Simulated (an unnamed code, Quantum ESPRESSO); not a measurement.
# RbCl (Pm-3m): from the cell to the phonon bands, part 4 of 4

How does RbCl (Pm-3m) vibrate, and is this structure a minimum?

Quantum ESPRESSO 7.5; DFT LDA, scalar-relativistic, plane waves, GBRV ultrasoft pseudopotentials.

So far, lowest frequency on the path (cm⁻¹): step 12 (the dispersion under another sum rule (asr no)) -4.66.

### Step 14. Cross-check with the unnamed code

The same cell goes through another code, with its own cutoff. The potentials differ. Its k mesh is centred on Γ.

This step: DFT LDA, scalar-relativistic, plane waves, PseudoDojo norm-conserving pseudopotentials (unnamed code).

input.yaml

```yaml
crystal:
  lattice:
    - [3.7829419217, 0.0, 0.0]
    - [0.0, 3.7829419217, 0.0]
    - [0.0, 0.0, 3.7829419217]
  atoms:
    - { symbol: Rb, position: [0.0, 0.0, 0.0] }
    - { symbol: Cl, position: [0.5, 0.5, 0.5] }
kpoints:
  mp_grid: { grid: [6, 6, 6] }
hamiltonian:
  xc: lda
  pseudopotentials: { kind: nc, accuracy: standard }
scf:
  occupations: { method: fixed }
output:
  eigenvalues: true
phonons:
  method: dfpt
  dielectric: true
  rigid_motions: translations
  qmesh: [2, 2, 2]
  temperatures: { t_max: 1000, t_step: 50 }
  qpath:
    path:
      - [[0.0, 0.0, 0.0], [0.0, 0.5, 0.0], [0.5, 0.5, 0.0], [0.0, 0.0, 0.0], [0.5, 0.5, 0.5], [0.0, 0.5, 0.0]]
      - [[0.5, 0.5, 0.5], [0.5, 0.5, 0.0]]
    npoints: 12
```

The run is started by

```console
> dft run input.yaml --threads 2 --pin off --max-ram 4096MiB --backend cpu --events-out ev --progress --plain --runs-dir out
```

The program printed:

```text
Engine: dft, x86_64-unknown-linux-gnu
Pseudopotentials: kind: nc
Pseudopotential: Rb, nc, valence charge 9, recommended cutoff 571.439111 eV (normal), Rb.nc.paw (PseudoDojo's, or run here from an input of PseudoDojo's; its table is named by hamiltonian.pseudopotentials.accuracy)
Pseudopotential: Cl, nc, valence charge 7, recommended cutoff 761.918815 eV (normal), Cl.nc.paw (PseudoDojo's, or run here from an input of PseudoDojo's; its table is named by hamiltonian.pseudopotentials.accuracy)
Functional definition: SPW92
  exchange = slater_x
  correlation = pw_c
Crystal: 2 atoms, lattice volume = 54.136 Å³
Basis set: ecut = 761.918815 eV, 2553 PW (Γ), exchange–correlation on 72×72×72 points (8 copies of the dense FFT grid, shifted against one another)
Bands: 12, of which v1, the nominal top of the filled ones, is band 8 counted from 1 (7 counted from 0)
Symmetry: 48 space group operations
k-points: 40 of 216 (irreducible under 8 space group operations, time reversal used)
Non-local potential: Rb, projectors of the file, l = 0: 2, l = 1: 2, l = 2: 2
Non-local potential: Cl, projectors of the file, l = 0: 2, l = 1: 2, l = 2: 2
Initial density: superposition of atomic densities (chi_scale 0.1, normalization cell, long waves kept (reshape's long-wave potential 0.00 eV rms))
Initial wavefunctions: pseudopotential atomic-orbital guess
Functional: x = slater, c = lda
SCF iter   1: F=—  HF=-1188.603656 eV  |F-HF|=—  |Δ(HF+E_count)|=         —  Δρ=4.43e-2  dr2=1.87e0  ethr=3.10e-3  ⟨swp⟩=5.3  Hψ=2852  notcnv=0  defer=36
preconditioner: auto → none  [insulator: Δε(μ)=3.760 eV  Ē_g=13.711 eV  n_scr=6 (ndim 8)  ℏωp=18.9 eV  f_vac=0.000  ε∞_Penn≈2.9]
SCF iter   2: F=—  HF=-1187.873397 eV  |F-HF|=—  |Δ(HF+E_count)|=   7.30e-1  Δρ=1.19e-2  dr2=9.98e-2  ethr=3.10e-3  ⟨swp⟩=3.3  Hψ=1403  notcnv=0  defer=42
SCF iter   3: F=—  HF=-1187.844767 eV  |F-HF|=—  |Δ(HF+E_count)|=   2.86e-2  Δρ=3.67e-3  dr2=6.89e-3  ethr=6.24e-4  ⟨swp⟩=2.5  Hψ=778  notcnv=0  defer=72
SCF iter   4: F=—  HF=-1187.844034 eV  |F-HF|=—  |Δ(HF+E_count)|=   7.32e-4  Δρ=9.56e-4  dr2=3.20e-4  ethr=4.31e-5  ⟨swp⟩=2.8  Hψ=1006  notcnv=0  defer=74
SCF iter   5: F=—  HF=-1187.844079 eV  |F-HF|=—  |Δ(HF+E_count)|=   4.51e-5  Δρ=5.57e-5  dr2=2.62e-6  ethr=2.00e-6  ⟨swp⟩=2.6  Hψ=723  notcnv=0  defer=74
SCF iter   6: F=—  HF=-1187.844080 eV  |F-HF|=—  |Δ(HF+E_count)|=   1.96e-7  Δρ=1.26e-5  dr2=5.36e-8  ethr=1.64e-8  ⟨swp⟩=2.4  Hψ=726  notcnv=0  defer=13
SCF iter   7: F=—  HF=-1187.844080 eV  |F-HF|=—  |Δ(HF+E_count)|=   1.18e-7  Δρ=1.15e-6  dr2=1.39e-9  ethr=3.35e-10  ⟨swp⟩=2.4  Hψ=739  notcnv=0  defer=3
SCF iter   8: F=-1187.844080 eV  HF=-1187.844080 eV  |F-HF|=6.82e-12  |Δ(HF+E_count)|=  6.05e-10  Δρ=1.22e-7  dr2=9.42e-12  ethr=1.00e-12  ⟨swp⟩=10.2  Hψ=3777  notcnv=0
SCF 1 converged in 8 iterations: F = -1187.844080 eV  dr2 = 9.42e-12
DFPT response loops at Γ: preconditioner auto → none (the input reference at scf.mixing.eps_inf says where Resta's filter doesn't serve); β = 0.50; Broyden in place of MSR1
── the response to a field inside a basis, on 6×6×6 k-points: an SCF that follows is theirs, and a resumed run solves both again ──
Bands: 9, of which v1, the nominal top of the filled ones, is band 8 counted from 1 (7 counted from 0)
k-points: 10 of 216
Initial density: handed on by an earlier stage of this run
Initial wavefunctions: pseudopotential atomic-orbital guess (no wavefunctions were taken with the density)
Eigensolver: Dense (10 Hₖ)
SCF iter   1: F=—  HF=-1187.843341 eV  |F-HF|=—  |Δ(HF+E_count)|=         —  Δρ=8.98e-5  dr2=4.25e-7  ethr=1.00e-1
preconditioner: auto → none  [insulator: Δε(μ)=5.836 eV  Ē_g=12.841 eV  n_scr=6 (ndim 8)  ℏωp=18.9 eV  f_vac=0.000  ε∞_Penn≈3.2]
SCF iter   2: F=—  HF=-1187.843342 eV  |F-HF|=—  |Δ(HF+E_count)|=   5.76e-7  Δρ=4.52e-5  dr2=1.03e-7  ethr=2.66e-9
SCF iter   3: F=-1187.843342 eV  HF=-1187.843342 eV  |F-HF|=7.03e-9  |Δ(HF+E_count)|=   2.00e-7  Δρ=3.53e-6  dr2=8.76e-9  ethr=6.42e-10
SCF 1 converged in 3 iterations: F = -1187.843342 eV  dr2 = 8.76e-9
DFPT response loops at Γ: mixed as the last ones told, above
NSCF: frozen V_eff on 20 k-points
NSCF: frozen V_eff on 128 k-points
DFPT response loops at q = (0, 0, -0.5) (fractional): preconditioner auto → Resta (q_TF=auto, 2.227 Å⁻¹)  ε∞=3.4 (no band partly filled); β = 1.00, the filter's whole step (`scf.mixing.beta` (0.50) is not read by the response loops at its default; to damp them type it under 1.00, their step now; it binds the ground state too); Broyden in place of MSR1
NSCF: frozen V_eff on 128 k-points
DFPT response loops at q = (0, -0.5, -0.5) (fractional): preconditioner auto → none (the input reference at scf.mixing.eps_inf says where Resta's filter doesn't serve); β = 0.50; Broyden in place of MSR1
NSCF: frozen V_eff on 80 k-points
DFPT response loops at q = (-0.5, -0.5, -0.5) (fractional): mixed as the last ones told, above
SCF converged after 8 iterations
Free energy (F): -1187.844080 eV
Harris-Foulkes:  -1187.844080 eV  (|F-HF|=6.82e-12)
Internal energy: -1187.844080 eV  (E = F + TS)
E sigma→0 (E₀):  -1187.844080 eV
Fermi energy:    3.454176 eV
--- Per-component energies (eV) ---
  E_band       = -72.933386
  E_kinetic    = 351.217649
  E_local      = -517.795183  (includes V_loc(G=0)·N_el)
  E_nonlocal   = 28.958139
  E_hartree    = 158.300477
  E_xc         = -314.209697
  E_vxc        = -251.914988  (∫ρ·V_xc dr)
  E_ewald      = -894.315464
  E_smearing   = -0.000000  (= −TS)
  E_closure    = 0.000000  (closes the sum)
  Σ components = -1187.844080   (vs F -1187.844080, Δ=0.00e0)
--- Band table (eV; the first three rows and the last of 40) ---
  k-point 0: bands = [... 4 lower, -4.7199, 3.3818, 3.3818, 3.3818, 8.5637, 9.2573, 9.2573, 14.6657]
  k-point 1: bands = [... 4 lower, -4.6918, 2.8169, 3.3337, 3.3337, 9.3141, 9.5055, 10.0036, 14.4883]
  k-point 2: bands = [... 4 lower, -4.6344, 1.9342, 3.2333, 3.2333, 10.1955, 10.8647, 11.5493, 14.0716]
  k-point 39: bands = [... 4 lower, -5.1798, 1.8819, 1.8819, 1.8819, 13.3400, 13.3400, 13.3400, 13.6225]
--- Phonons (Γ-DFPT): 2 representative perturbations + reference, on 40 of 216 k-points (Σ response iterations 6) ---
  k mesh reduced under 8 symmetry operations, with k and −k counted as one. Each operation leaves every solved perturbation unchanged. A smaller set is not considered because the run solves the response to a homogeneous field
  ASR residual: 5.736e-5 → 0.000e0 eV/Å²; symmetrization residual: 9.526e-7 eV/Å²
  ASR residual per site (eV/Å²): 5.74e-5 4.44e-5
  Γ frequencies (cm⁻¹): 0.00 0.00 0.00 120.73 120.73 120.73
  ε∞ (high-frequency dielectric tensor):
        2.906919     0.000000     0.000000
        0.000000     2.906919     0.000000
        0.000000     0.000000     2.906919
  ε⁰ (static dielectric tensor: ions relaxed, cell fixed):
        6.694387    -0.000000     0.000000
       -0.000000     6.694387     0.000000
        0.000000     0.000000     6.694387
  ε⁰ − ε∞ (ionic part):
        3.787468    -0.000000     0.000000
       -0.000000     3.787468     0.000000
        0.000000     0.000000     3.787468
  softest optical mode at Γ: 120.73 cm⁻¹; the repairs (sum rule, projections) moved no ω² at Γ by more than (0.62 cm⁻¹)²
  Born effective charges Z* (e; rows j = field, columns β = displacement):
    site 0:
         1.23366    0.00000    0.00000
        -0.00000    1.23366    0.00000
         0.00000    0.00000    1.23366
    site 1:
        -1.23366   -0.00000    0.00000
         0.00000   -1.23366    0.00000
         0.00000    0.00000   -1.23366
  Z* charge neutrality: 1.502e-3 e pre-enforcement
  solved inside a basis spanned on kpoints, on 6×6×6 k-points, its susceptibility summed on 10×10×10: ε∞ is read to err by 6.1e-3, Z* by 1.0e-2 e (field_mesh: kpoints solves on kpoints); Z* is corrected for what the basis lacks
  optical modes at Γ without the LO–TO term, one row a degenerate level:
      ω (cm⁻¹)  modes    IR ((D/Å)²/amu)
        120.73      3             4.2038
  optical modes at Γ + LO–TO along q̂ = [1.0000, 0.0000, 0.0000]:
      ω (cm⁻¹)  modes    IR ((D/Å)²/amu)
        120.73      2             2.8026
        183.22      1             1.4013
  optical modes at Γ + LO–TO along q̂ = [0.0000, 1.0000, 0.0000]:
      ω (cm⁻¹)  modes    IR ((D/Å)²/amu)
        120.73      2             2.8026
        183.22      1             1.4013
  optical modes at Γ + LO–TO along q̂ = [0.0000, 0.0000, 1.0000]:
      ω (cm⁻¹)  modes    IR ((D/Å)²/amu)
        120.73      2             2.8026
        183.22      1             1.4013
--- Phonons (arbitrary-q DFPT): 4 irreducible q on the 2×2×2 mesh ---
  q = [0.0000, 0.0000, 0.0000] (star 1, of the zone-centre solve; hermiticity 1.42e-6, symmetrization 1.45e-14): -0.00 -0.00 0.00 120.73 120.73 120.73
  q = [0.0000, 0.0000, -0.5000] (star 3, 4 solved perturbations in 208 linear systems a pass and spin channel, the states on 64 of 216 k-point pairs; hermiticity 2.30e-10, symmetrization 1.18e-10): 60.71 60.71 105.25 105.25 113.44 168.02
  q = [0.0000, -0.5000, -0.5000] (star 3, 4 solved perturbations in 208 linear systems a pass and spin channel, the states on 64 of 216 k-point pairs; hermiticity 2.00e-6, symmetrization 4.61e-14): 55.69 79.08 79.08 96.08 149.31 149.31
  q = [-0.5000, -0.5000, -0.5000] (star 1, 2 solved perturbations on 40 of 216 k-point pairs; hermiticity 6.99e-14, symmetrization 5.41e-13): 86.63 86.63 86.63 144.79 144.79 144.79
  sum rule: each row above includes the acoustic sum rule's correction from the zone centre's row sums; it moved no ω² by more than (0.58 cm⁻¹)²
  mesh force constants: q→R imaginary residual 1.53e-17; ASR residual 5.736e-5 → 0.000e0 eV/Å²; symmetrization residual 2.665e-15 eV/Å²
  interpolated dispersion: 75 rows × 6 modes
  density of states and harmonic sums: on the 16×16×16 q-mesh, interpolated from the force constants of a 2×2×2 supercell (with the dipole–dipole term)
  largest difference from the sums on the solved wave vectors: F 8.32e-2 eV, S 1.15e-4 and C_V 3.22e-5 eV/K
  zero-point energy: 0.038125 eV/cell   skipped modes (ω ≤ 0): 3   left out of the sums: 1.22e-4 of the cell's modes: C_V's classical limit lies that fraction below 3 k_B per atom; for a crystal, a wire or a layer, F and S can be off by more, and a phonons.interpolated_qmesh denser along its periods is the remedy for the sampling
```

The job ended after 40 s (2 threads of Intel Xeon Platinum 8488C (Sapphire Rapids), shared host; peak memory 0.59 GiB; 58 s of CPU time).

Numbers from this step:

* sum-rule residual before enforcement: 5.74e-5 eV/Å²
* miss of the charge sum rule: 0.001502 e
* estimated error of the dielectric tensor: 0.006147
* estimated error of the Born charges: 0.01048 e
* mean frequency: 102.5 cm⁻¹
* Debye temperature (second moment): 202 K
* logarithmic mean frequency: 95.3 cm⁻¹
* highest optical zone-centre mode (no LO-TO term): 120.7 cm⁻¹
* lowest optical zone-centre mode: 120.7 cm⁻¹
* mean high-frequency dielectric constant: 2.907
* largest Born charge in size (third of the trace): 1.234 e
* mean static dielectric constant: 6.694
* highest mode moved by the LO-TO term: 183.2 cm⁻¹
* lowest mode on the q mesh (acoustic ones at the zone centre apart): 55.69 cm⁻¹

Transverse modes. Infrared lines, with heights relative to the strongest:

```csv
position (cm⁻¹),label,"IR intensity ((D/Å)²/amu), degenerate modes summed, relative"
121,T1u,100
```

### Step 15. Side by side: QE GBRV and the unnamed code, PseudoDojo

Worked out from the results:

```yaml
root_mean_square_difference: 0.27 cm⁻¹
largest_difference: 0.35 cm⁻¹
root_mean_square_difference_on_the_path: 0.1 cm⁻¹
largest_difference_on_the_path: 0.2 cm⁻¹
```

The 12 of 21 modes that differ most. Frequencies side by side:

```csv
q (reciprocal lattice),mode,QE GBRV (cm⁻¹),"unnamed code, PseudoDojo (cm⁻¹)"
0 0 0,4,120.4,120.7
0 0 0,5,120.4,120.7
0 0 0,6,120.4,120.7
0 0 -0.5,3,104.9,105.2
0 0 -0.5,4,104.9,105.2
0 0 -0.5,6,167.8,168
0 -0.5 -0.5,4,95.74,96.08
0 -0.5 -0.5,5,149,149.3
0 -0.5 -0.5,6,149,149.3
-0.5 -0.5 -0.5,4,144.5,144.8
-0.5 -0.5 -0.5,5,144.5,144.8
-0.5 -0.5 -0.5,6,144.5,144.8
```

The two runs side by side. Further quantities:

```csv
quantity,QE GBRV,"unnamed code, PseudoDojo"
mean ε∞,2.913,2.907
"largest Born charge in size (e; the first before, the second after the charge sum rule)",1.237,1.234
```

The interpolated bands of the two lie on top of each other.

At the solved wavevectors the largest difference (acoustic modes at Γ apart) is 0.2 % of the highest mode.

### Step 16. Outcome

```json
{"space group after relaxation": "Pm-3m", "volume per atom": "27.1 Å³", "gap on the k-mesh": "5.11 eV", "highest optical zone-centre mode (no LO-TO term)": "120.6 cm⁻¹", "highest mode moved by the LO-TO term": "183.1 cm⁻¹", "mean high-frequency dielectric constant": "2.91", "largest Born charge in size (third of the trace)": "1.24 e", "mean static dielectric constant": "6.72", "q mesh": "2×2×2", "lowest mode on the q mesh (acoustic ones at the zone centre apart)": "55.5 cm⁻¹", "zero-point energy per atom": "19.0 meV", "heat capacity at 300 K": "24.4 J/(mol atoms K)", "vibrational entropy at 300 K": "44.8 J/(mol atoms K)", "imaginary modes on the q mesh": "none", "largest difference from the unnamed code, PseudoDojo": "0.35 cm⁻¹"}
```

What this shows: RbCl (Pm-3m) is dynamically stable on the 2×2×2 mesh; its spectrum reaches 183 cm⁻¹. At the LDA level the optical modes of RbCl (Pm-3m) at the zone centre (no LO-TO term) lie at 121 cm⁻¹. Along the directions run, the highest mode that the macroscopic field moves lies at 183 cm⁻¹. Lattice motion raises the mean dielectric constant from 2.913 to 6.719. The Born charge of Cl is -1.237 e against a formal charge of -1, somewhat above it. The Lyddane-Sachs-Teller relation holds: (ωLO/ωTO)² is 2.31 and ε₀/ε∞ is 2.31. QE GBRV and the unnamed code, PseudoDojo agree to 0.35 cm⁻¹ (0.2 % of the highest mode compared) on all solved modes but the acoustic ones at Γ, without the LO-TO term. These are harmonic frequencies at zero temperature: anharmonic shifts and linewidths and thermal expansion are left out. The LDA runs differ in the fit of the correlation energy, Perdew-Zunger in some and Perdew-Wang in others. The q mesh stands for a supercell only 7.6 Å across, so branches between the solved wavevectors are rough. The structure comes from a database and need not be the phase that is stable at ambient conditions.

[Host names and launcher messages were left out of these logs when they were recorded.]

[Logs are printed without paths, hosts, clocks, repeated set-up lines and the standing remarks that a program may print on its own settings, such as how far it seeks lower states.]

[Hosts, paths, dates, database ids (printed as entryN), source tags and the programs' standing remarks are cut or masked in the printed files.]
